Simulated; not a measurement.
## The (311) face of bcc K (18-atom slab): surface electronic structure

Wanted: the bands by layer, the work function or ionisation potential, and valence spectra of the (311) face of bcc K (18-atom slab).

Program: an electronic-structure code. Level of theory: DFT, LDA, plane-wave PAW, default files, scalar-relativistic. Results are calculated unless marked as measured.

The database entry behind the starting cell lists a temperature near 5 K, so it need not match the best structure at ambient conditions.

### 1. The starting structure

It takes space group Im-3m (No. 229, cubic). Conventional cell: a = 5.225 Å, b = 5.225 Å, c = 5.225 Å, α = 90.00°, β = 90.00°, γ = 90.00°. Nearest to K lie 8 K at 4.52 Å.

### 2. The crystal that the slab is cut from

The crystal itself, as given and without relaxation, is the reference for what the surface changes.

Contents of input.yaml:

```yaml
crystal:
  lattice:
    - [-2.6125, 2.6125, 2.6125]
    - [2.6125, -2.6125, 2.6125]
    - [2.6125, 2.6125, -2.6125]
  atoms:
    - { symbol: K, position: [0.0, 0.0, 0.0] }
kpoints:
  mp_grid: { grid: [12, 12, 12] }
scf:
  occupations: { method: fermi_dirac, width: 0.05 }
  n_extra_bands: 12
hamiltonian:
  xc: lda
  pseudopotentials: { kind: paw }
output:
  forces: true
  stress: true
  dos:
    projected: true
    de: 0.05
    e_range: [-30, 12]
    nscf_kmesh: { grid: [16, 16, 16] }
```

Started as:

```sh
$ dft run input.yaml --threads 4 --pin off --max-ram 14336MiB --backend cpu --events-out ev --progress --plain --runs-dir out
```

Numbers of over 12 decimals in the logs are rounded to 6 here.

The program printed:

```text
scf.n_extra_bands = 12 over 5 filled bands (N_el = 9.0): the run solves 17 bands
Engine: dft, aarch64-unknown-linux-gnu
Pseudopotentials: kind: paw
Pseudopotential: K, paw, valence charge 9, recommended cutoff 420 eV (normal), K.paw
Functional definition: SPW92
  exchange = slater_x
  correlation = pw_c
Crystal: 1 atoms, lattice volume = 71.323 Å³
Basis set: ecut = 420 eV, 1433 PW (Γ)
Bands: 17, of which v1, the nominal top of the filled ones, is band 5 counted from 1 (4 counted from 0)
Symmetry: 48 space group operations
Space group: Im-3m (ITA 229), of the structure as read, at distance tolerance 4.1e-5 Å
k-points: 72 of 1728
Non-local potential: K, projectors of the file, l = 0: 3, l = 1: 2, l = 2: 2
PAW form: soft (Blöchl's): semilocal exchange-correlation on the pseudo side does not see the compensation charge
PAW frozen core: K, regenerated for the run's functional, and the local potential with it (the file was generated under x = pbe(κ = 0.804, μ = 0.219515), c = pbe(β = 0.066725))
PAW one-centre angular grid: K, 110 points (default); XC on 64 Gauss nodes
Initial density: superposition of atomic densities (neutral atoms: chi_scale 0, normalization atom), corrected by the library's trained network
Initial wavefunctions: pseudopotential atomic-orbital guess
Functional: x = slater, c = lda
SCF iter   1: F=—  HF=-1496.244109 eV  |F-HF|=—  |Δ(HF+E_count)|=         —  Δρ=3.29e-3  dr2=2.82e-3  ethr=1.77e-3  ⟨swp⟩=5.7  Hψ=7292  notcnv=0  defer=90
preconditioner: auto → Kerker (q_TF=auto, 1.932 Å⁻¹)  [metal: Δε(μ)=0.065 eV  Ē_g=7.683 eV  σ=0.050 eV  W_gap=0.31  n_scr=12 (ndim 8)  ℏωp=4.4 eV  f_vac=0.000  D(μ)=0.93/eV (n_scr^D=0)]
SCF iter   2: F=—  HF=-1496.243684 eV  |F-HF|=—  |Δ(HF+E_count)|=   4.25e-4  Δρ=1.75e-3  dr2=7.52e-4  ethr=3.14e-5  ⟨swp⟩=1.3  Hψ=1845  notcnv=0  defer=202
SCF iter   3: F=—  HF=-1496.243625 eV  |F-HF|=—  |Δ(HF+E_count)|=   5.97e-5  Δρ=2.16e-4  dr2=4.15e-5  ethr=8.36e-6  ⟨swp⟩=1.1  Hψ=905  notcnv=0  defer=202
SCF iter   4: F=—  HF=-1496.243633 eV  |F-HF|=—  |Δ(HF+E_count)|=   8.40e-6  Δρ=9.64e-5  dr2=6.66e-6  ethr=4.62e-7  ⟨swp⟩=2.4  Hψ=1224  notcnv=0  defer=202
SCF iter   5: F=—  HF=-1496.243641 eV  |F-HF|=—  |Δ(HF+E_count)|=   7.94e-6  Δρ=3.82e-5  dr2=1.06e-6  ethr=7.40e-8  ⟨swp⟩=2.0  Hψ=1230  notcnv=0  defer=202
SCF iter   6: F=-1496.243640 eV  HF=-1496.243641 eV  |F-HF|=6.66e-8  |Δ(HF+E_count)|=   4.07e-7  Δρ=8.48e-6  dr2=8.99e-8  ethr=1.11e-9  ⟨swp⟩=6.7  Hψ=6086  notcnv=0
SCF 1 converged in 6 iterations: F = -1496.243640 eV  dr2 = 8.99e-8
  greatest PAW one-centre occupation: 0.986 electrons in one spin orbital (limit 2), on the K atom at site 0 (counted from 0), in its partial waves of l = 0
NSCF: frozen V_eff on 145 k-points
SCF converged after 6 iterations
Free energy (F): -1496.243640 eV
Harris-Foulkes:  -1496.243641 eV  (|F-HF|=6.66e-8)
Internal energy: -1496.236338 eV  (E = F + TS)
E sigma→0 (E₀):  -1496.239989 eV
Entropy (-TS):   -0.007302 eV (-7.302 meV/atom)
Fermi energy:    1.678051 eV
--- Per-component energies (eV) ---
  E_band       = -142.461210
  E_kinetic    = 251.673609
  E_local      = -749.429768  (includes V_loc(G=0)·N_el)
  E_nonlocal   = 15.714957
  E_hartree    = 265.728852
  E_xc         = -131.277357
  E_vxc        = -161.309708  (∫ρ·V_xc dr)
  E_paw        = -742.712991  (= ΣΔE_a)
  E_vpaw       = -30.558961  (= ΣTr[D̂ρ^β])
  E_aug_tail   = -0.000003  (compensation charges beyond the density's cutoff)
  E_ewald      = -406.191138
  E_core_change = 0.257500  (= ΣΔE_core)
  E_smearing   = -0.007302  (= −TS)
  E_closure    = -0.000000  (closes the sum)
  Σ components = -1496.243640   (vs F -1496.243640, Δ=0.00e0)
--- Forces (eV/Å), atoms counted from 1 ---
  atom   1  K     -0.00000000    -0.00000000     0.00000000
  max |Σ_I F_I| component: 1.17e-31 eV/Å
--- Stress (GPa, compression-positive) ---
       -0.385347       0.000000       0.000000
       -0.000000      -0.385347      -0.000000
        0.000000      -0.000000      -0.385347
  P = ⅓ Tr σ = -0.3853 GPa (-3.853 kbar)
--- Band table (eV; the first three rows and the last of 72) ---
  k-point 0: bands = [... 1 lower, -13.8011, -13.8011, -13.8011, -0.5203, 5.8741, 5.8741, 5.8741, 6.8161, ... 8 higher]
  k-point 1: bands = [... 1 lower, -13.8064, -13.8028, -13.8011, -0.4312, 5.7587, 5.7679, 5.9451, 6.6692, ... 8 higher]
  k-point 2: bands = [... 1 lower, -13.8209, -13.8077, -13.8010, -0.1683, 5.3004, 5.5158, 6.1559, 6.5708, ... 8 higher]
  k-point 71: bands = [... 1 lower, -13.8576, -13.8576, -13.8576, 3.3534, 3.3534, 5.2214, 5.2214, 5.2214, ... 8 higher]
```

Run time: 2.4 s. Hardware: 4 threads of Arm Neoverse V1, shared host; peak memory 0.34 GiB.

The column dr2 measures how far the density is from self-consistency, as an energy; F and HF (Harris–Foulkes) agree once it is small.

This step gave:

```
free energy                                    : -1496.2436 eV
energy at zero smearing                        : -1496.2400 eV
smearing term TS                               : 0.007302 eV
Fermi energy                                   : 1.678 eV
symmetry operations                            : 48
pressure                                       : -0.3853 GPa
zero of energy                                 : Fermi level
share of occupied states in no projected shell : 0.0038 of the occupied states in the window
DOS at the Fermi level                         : 0.7673 states/eV/cell
```

The spectra weight each projected shell by its atomic cross section (Dirac–Hartree–Slater) and angular factor, for unpolarised light with the analyser at 45° from the beam. Broadening, on top of any smearing of the DOS itself: a Gaussian of 0.15 eV and a Lorentzian of 0.05 eV plus 0.08 times the binding energy (full widths), Fermi edge at 77 K. Curves are cut 10 eV under the photon energy, above any shell that the free atom's threshold puts out of reach, or at the lower edge of the window: 11.2 eV at 21.2 eV, 17.1 eV at 40.8 eV, 17.1 eV at 400 eV, 17.1 eV at 1486.7 eV and 17.1 eV at 5950 eV. Dipole terms alone, which is rough above 3 keV; no background, satellites or final-state effects.

Share of each shell in the spectrum's area (%), by photon energy:

```csv
shell,21.2 eV,40.8 eV,400 eV,1486.7 eV,5950 eV
K 4s,98.4,1.8,0.7,1.6,4.6
K 3p,0.0,98.2,99.2,98.4,95.4
K 4p*,1.6,0.0,0.0,0.0,0.0
```

Cross sections used, in Mb an electron:

```csv
shell,21.2 eV,40.8 eV,400 eV,1486.7 eV,5950 eV
K 4s,0.052,0.026,0.0011,9.0e-5,3.6e-6
K 3p,-,0.19,0.023,8.2e-4,9.9e-6
K 4p*,0.019,0.0069,5.4e-4,1.9e-5,2.3e-7
```

At the Fermi level the DOS is 0.77 states/eV a cell, and on the broadened curves K 4s holds 90 % of the total there.

### 3. Relaxation

System of this step: K. The cell holds 18 atoms: 18 K. Its edges and angles: a = 7.389 Å, b = 16.523 Å, c = 27.391 Å, α = 90.0°, β = 90.0°, γ = 132.1°. It derives from K. How the cell was made: stoichiometric; both faces alike. Regions: L1, 1 atom (1 K); L2, 1 atom (1 K); L3, 1 atom (1 K); mid, 4 atoms (4 K); rest, 11 atoms (11 K). Vacuum lies along c.

The cut or typed positions aren't at rest, and spectra shift with geometry, so the relaxation comes first. 6 atoms are held to stand for the bulk.

Contents of input.yaml:

```yaml
crystal:
  lattice:
    - [7.3892658634, 0.0, 0.0]
    - [-11.0838987951, 12.2537111725, 0.0]
    - [0.0, 0.0, 27.3908725911]
  atoms:
    - { symbol: K, position: [0.204545455, 0.803030303, 0.744440416] }
    - { symbol: K, position: [0.659090909, 0.439393939, 0.71568272] }
    - { symbol: K, position: [0.113636364, 0.075757576, 0.686925024] }
    - { symbol: K, position: [0.568181818, 0.712121212, 0.658167328] }
    - { symbol: K, position: [0.022727273, 0.348484848, 0.629409632] }
    - { symbol: K, position: [0.477272727, 0.984848485, 0.600651936] }
    - { symbol: K, position: [0.931818182, 0.621212121, 0.57189424] }
    - { symbol: K, position: [0.386363636, 0.257575758, 0.543136544] }
    - { symbol: K, position: [0.840909091, 0.893939394, 0.514378848] }
    - { symbol: K, position: [0.295454545, 0.53030303, 0.485621152] }
    - { symbol: K, position: [0.75, 0.166666667, 0.456863456] }
    - { symbol: K, position: [0.204545455, 0.803030303, 0.42810576] }
    - { symbol: K, position: [0.659090909, 0.439393939, 0.399348064] }
    - { symbol: K, position: [0.113636364, 0.075757576, 0.370590368] }
    - { symbol: K, position: [0.568181818, 0.712121212, 0.341832672] }
    - { symbol: K, position: [0.022727273, 0.348484848, 0.313074976] }
    - { symbol: K, position: [0.477272727, 0.984848485, 0.28431728] }
    - { symbol: K, position: [0.931818182, 0.621212121, 0.255559584] }
kpoints:
  mp_grid: { grid: [6, 6, 1] }
scf:
  occupations: { method: fermi_dirac, width: 0.05 }
  n_extra_bands: 14
hamiltonian:
  xc: lda
  pseudopotentials: { kind: paw }
output:
  forces: true
  write_potential: true
  volumetric_format: []
relax:
  f_tol: 0.03
  max_steps: 45
  constraints: [{ sites: [6, 7, 8, 9, 10, 11] }]
```

The program printed:

```text
[...]
Crystal: 18 atoms, lattice volume = 2480.132 Å³
Basis set: ecut = 420 eV, 48515 PW (Γ)
Bands: 95, of which v1, the nominal top of the filled ones, is band 81 counted from 1 (80 counted from 0)
Symmetry: 4 space group operations
[...]
k-points: 13 of 36
[...]
SCF iter   1: F=—  HF=-26930.651088 eV  |F-HF|=—  |Δ(HF+E_count)|=         —  Δρ=2.36e-3  dr2=3.17e-1  ethr=1.77e-3  ⟨swp⟩=15.2  Hψ=6299  notcnv=0  defer=1
[...]
SCF iter   6: F=-26930.634154 eV  HF=-26930.634154 eV  |F-HF|=1.40e-7  |Δ(HF+E_count)|=   8.36e-6  Δρ=3.88e-6  dr2=1.59e-6  ethr=1.39e-8  ⟨swp⟩=16.9  Hψ=11777  notcnv=0
SCF 1 converged in 6 iterations: F = -26930.634154 eV  dr2 = 1.59e-6
[...]
relax step   1: F+E_penalty+E_count = -26930.63415406 eV  Δ(F+E_penalty+E_count) = +0.000e0 eV  max|allowed force component| = 1.021e-1 eV/Å  Δτ_max = 0.0000 Å  (6 SCF iters, dr2 threshold 2.25e-5 eV, accepted)
[...]
iter 1 solved again at ethr=4.56e-6 eV; its pass at ethr=3.10e-3 eV (dr2=7.39e-3 eV) is discarded
[...]
SCF iter   6: F=-26930.656235 eV  HF=-26930.656235 eV  |F-HF|=4.03e-9  |Δ(HF+E_count)|=   1.50e-8  Δρ=9.19e-7  dr2=3.86e-8  ethr=6.17e-11  ⟨swp⟩=13.1  Hψ=8311  notcnv=0
SCF 2 converged in 6 iterations: F = -26930.656235 eV  dr2 = 3.86e-8
relax step   2: F+E_penalty+E_count = -26930.65623459 eV  Δ(F+E_penalty+E_count) = -2.208e-2 eV  max|allowed force component| = 9.565e-2 eV/Å  Δτ_max = 0.0561 Å  (6 SCF iters, accepted)
SCF iter   1: F=—  HF=-26930.720173 eV  |F-HF|=—  |Δ(HF+E_count)|=         —  Δρ=8.58e-4  dr2=2.76e-2  ethr=2.46e-4  ⟨swp⟩=8.5  Hψ=4199  notcnv=0
[...]
SCF iter   7: F=-26930.718664 eV  HF=-26930.718664 eV  |F-HF|=6.82e-9  |Δ(HF+E_count)|=   3.60e-8  Δρ=5.12e-7  dr2=3.39e-8  ethr=6.17e-11  ⟨swp⟩=12.5  Hψ=8238  notcnv=0
SCF 3 converged in 7 iterations: F = -26930.718664 eV  dr2 = 3.39e-8
relax step   3: F+E_penalty+E_count = -26930.71866427 eV  Δ(F+E_penalty+E_count) = -6.243e-2 eV  max|allowed force component| = 5.945e-2 eV/Å  Δτ_max = 0.1933 Å  (7 SCF iters, accepted)
[...]
relax step   4: F+E_penalty+E_count = -26930.76405689 eV  Δ(F+E_penalty+E_count) = -4.539e-2 eV  max|allowed force component| = 3.840e-2 eV/Å  Δτ_max = 0.1928 Å  (6 SCF iters, dr2 threshold 1.37e-6 eV, accepted)
[...]
relax step   5: F+E_penalty+E_count = -26930.78785308 eV  Δ(F+E_penalty+E_count) = -2.380e-2 eV  max|allowed force component| = 1.420e-2 eV/Å  Δτ_max = 0.1912 Å  (7 SCF iters, accepted)
[...]
relax step   6: F+E_penalty+E_count = -26930.79494255 eV  Δ(F+E_penalty+E_count) = -7.089e-3 eV  max|allowed force component| = 1.210e-2 eV/Å  Δτ_max = 0.1348 Å  (7 SCF iters, accepted)
SCF iter   1: F=—  HF=-26930.795065 eV  |F-HF|=—  |Δ(HF+E_count)|=         —  Δρ=2.29e-4  dr2=8.41e-4  ethr=1.37e-5  ⟨swp⟩=3.2  Hψ=3042  notcnv=0
[...]
SCF iter   6: F=-26930.795489 eV  HF=-26930.795489 eV  |F-HF|=3.37e-9  |Δ(HF+E_count)|=   4.75e-8  Δρ=7.32e-7  dr2=1.86e-8  ethr=6.17e-11  ⟨swp⟩=12.3  Hψ=8172  notcnv=0
SCF 7 converged in 6 iterations: F = -26930.795489 eV  dr2 = 1.86e-8
relax step   7: F+E_penalty+E_count = -26930.79548870 eV  Δ(F+E_penalty+E_count) = -5.461e-4 eV  max|allowed force component| = 8.064e-3 eV/Å  Δτ_max = 0.0431 Å  (6 SCF iters, accepted)
NSCF: frozen V_eff on 13 k-points
the band table was solved once a step of the walk had ended and its energy, with any forces and stress, was formed, with the checks that follow a solve (6367 applications of the Hamiltonian). They found nothing against the state; the energy, forces and stress were not computed again (output.eigenvalues in the input reference)
WARN: The output density's exchange-correlation potential varies sharply where the density is thin. Do not read a vacuum level from v_tot or v_xc, or from such a field of the output density. On a cell that repeats whose density bears no net charge and no dipole along the vacuum's axis use v_es (v_loc + v_h of the components); under efield.dipole_correction with no amplitude use v_es + v_field, which holds any externa [...]
SCF converged after 6 iterations
Free energy (F): -26930.795489 eV
[...]
Internal energy: -26930.666709 eV  (E = F + TS)
E sigma→0 (E₀):  -26930.731099 eV
Entropy (-TS):   -0.128780 eV (-7.154 meV/atom)
Fermi energy:    -0.211502 eV
[...]
--- Forces (eV/Å), atoms counted from 1 ---
  atom   1  K      0.00000000    -0.00493655     0.00786615
  atom   2  K      0.00000000    -0.00071741    -0.00017378
  atom   3  K      0.00000000     0.00007921     0.00088730
  atom   4  K      0.00000000     0.00004756     0.00064295
  atom   5  K      0.00000000    -0.00125983    -0.00013631
  atom   6  K      0.00000000     0.00631768    -0.00806394
  atom   7  K      0.00000000     0.01009220    -0.08573066
  atom   8  K      0.00000000    -0.01844778     0.00176042
  atom   9  K      0.00000000    -0.01567230    -0.03642404
  atom  10  K      0.00000000     0.01567230     0.03642404
  atom  11  K      0.00000000     0.01844778    -0.00176042
  atom  12  K      0.00000000    -0.01009220     0.08573066
  atom  13  K      0.00000000    -0.00631768     0.00806394
  atom  14  K      0.00000000     0.00125983     0.00013631
  atom  15  K      0.00000000    -0.00004756    -0.00064295
  atom  16  K      0.00000000    -0.00007921    -0.00088730
  atom  17  K      0.00000000     0.00071741     0.00017378
  atom  18  K      0.00000000     0.00493655    -0.00786615
  max |Σ_I F_I| component: 1.73e-18 eV/Å
--- Band table (eV; the first three rows and the last of 13) ---
  k-point 0: bands = [... 77 lower, -0.8392, -0.8219, -0.2986, -0.1537, -0.0883, 0.5021, 0.5378, 0.5549, ... 10 higher]
  k-point 1: bands = [... 77 lower, -0.8791, -0.5064, -0.3979, -0.2593, 0.1985, 0.3535, 0.4131, 0.5458, ... 10 higher]
  k-point 2: bands = [... 77 lower, -0.6603, -0.4751, -0.2340, -0.0606, 0.1515, 0.2984, 0.4213, 0.5396, ... 10 higher]
  k-point 12: bands = [... 77 lower, -0.7859, -0.7273, -0.4904, -0.3794, -0.3282, -0.2725, -0.0948, -0.0117, ... 10 higher]
--- Relaxed structure (7 steps of the walk, 7 accepted, 0 SCFs on fresh bases) ---
  F+E_penalty+E_count = -26930.79548870 eV   max|allowed force component| = 8.064e-3 eV/Å
  atoms:
    - { symbol: K, position: [0.226390, 0.817593, 0.717494] }
    - { symbol: K, position: [0.655670, 0.437113, 0.699013] }
    - { symbol: K, position: [0.081455, 0.054304, 0.673316] }
    - { symbol: K, position: [0.525292, 0.683528, 0.652000] }
    - { symbol: K, position: [-0.016831, 0.322113, 0.625163] }
    - { symbol: K, position: [0.468907, 0.979272, 0.585544] }
    - { symbol: K, position: [0.931818, 0.621212, 0.571894] }
    - { symbol: K, position: [0.386364, 0.257576, 0.543137] }
    - { symbol: K, position: [0.840909, 0.893939, 0.514379] }
    - { symbol: K, position: [0.295455, 0.530303, 0.485621] }
    - { symbol: K, position: [0.750000, 0.166667, 0.456863] }
    - { symbol: K, position: [0.204545, 0.803030, 0.428106] }
    - { symbol: K, position: [0.667456, 0.444971, 0.414456] }
    - { symbol: K, position: [0.153194, 0.102129, 0.374837] }
    - { symbol: K, position: [0.611071, 0.740714, 0.348000] }
    - { symbol: K, position: [0.054908, 0.369939, 0.326684] }
    - { symbol: K, position: [0.480694, 0.987129, 0.300987] }
    - { symbol: K, position: [0.909974, 0.606649, 0.282506] }
```

Elapsed: 6.5 min, on 4 threads; peak memory 5.6 GiB; 26 min of CPU time.

The steps of the relaxation:

```csv
step,energy less that of the first step (eV),largest force component (eV/Å)
1,0.0000,0.1021
2,-0.0221,0.0956
3,-0.0845,0.0595
4,-0.1299,0.0384
5,-0.1537,0.0142
6,-0.1608,0.0121
7,-0.1613,0.0081
```

The run keeps the 4 symmetry operations that it works with, so distortions that break them were not tested.

The atoms that moved most (Å):

```csv
atom,dx,dy,dz,length
K1,0.000,0.178,-0.738,0.759
K18,0.000,-0.178,0.738,0.759
K17,0.000,0.028,0.457,0.457
K2,0.000,-0.028,-0.457,0.457
K16,0.000,0.263,0.373,0.456
K3,0.000,-0.263,-0.373,0.456
K13,0.000,0.068,0.414,0.419
K6,0.000,-0.068,-0.414,0.419
```

This step gave:

```yaml
free_energy: -26930.7955 eV
energy_at_zero_smearing: -26930.7311 eV
smearing_term_ts: 0.1288 eV
fermi_energy: -0.2115 eV
symmetry_operations: 4
work_function_upper_face: 2.375 eV
work_function_lower_face: 2.375 eV
```

The relaxation ends 9.0 meV an atom lower, with a largest force component of 0.0081 eV/Å on the free atoms.

[end of part 1 of 3]

[Logs are printed without paths, hosts, clocks, repeated set-up lines and the standing remarks that a program may print on its own settings, such as how far it seeks lower states.]

[Hosts, paths, dates, database ids (printed as entryN), source tags and the programs' standing remarks are cut or masked in the printed files.]

[Maps of the electrostatic potential energy from the program leave out the sawtooth potential of an applied field or a dipole correction, so their vacuum need not be flat; work functions include it.]
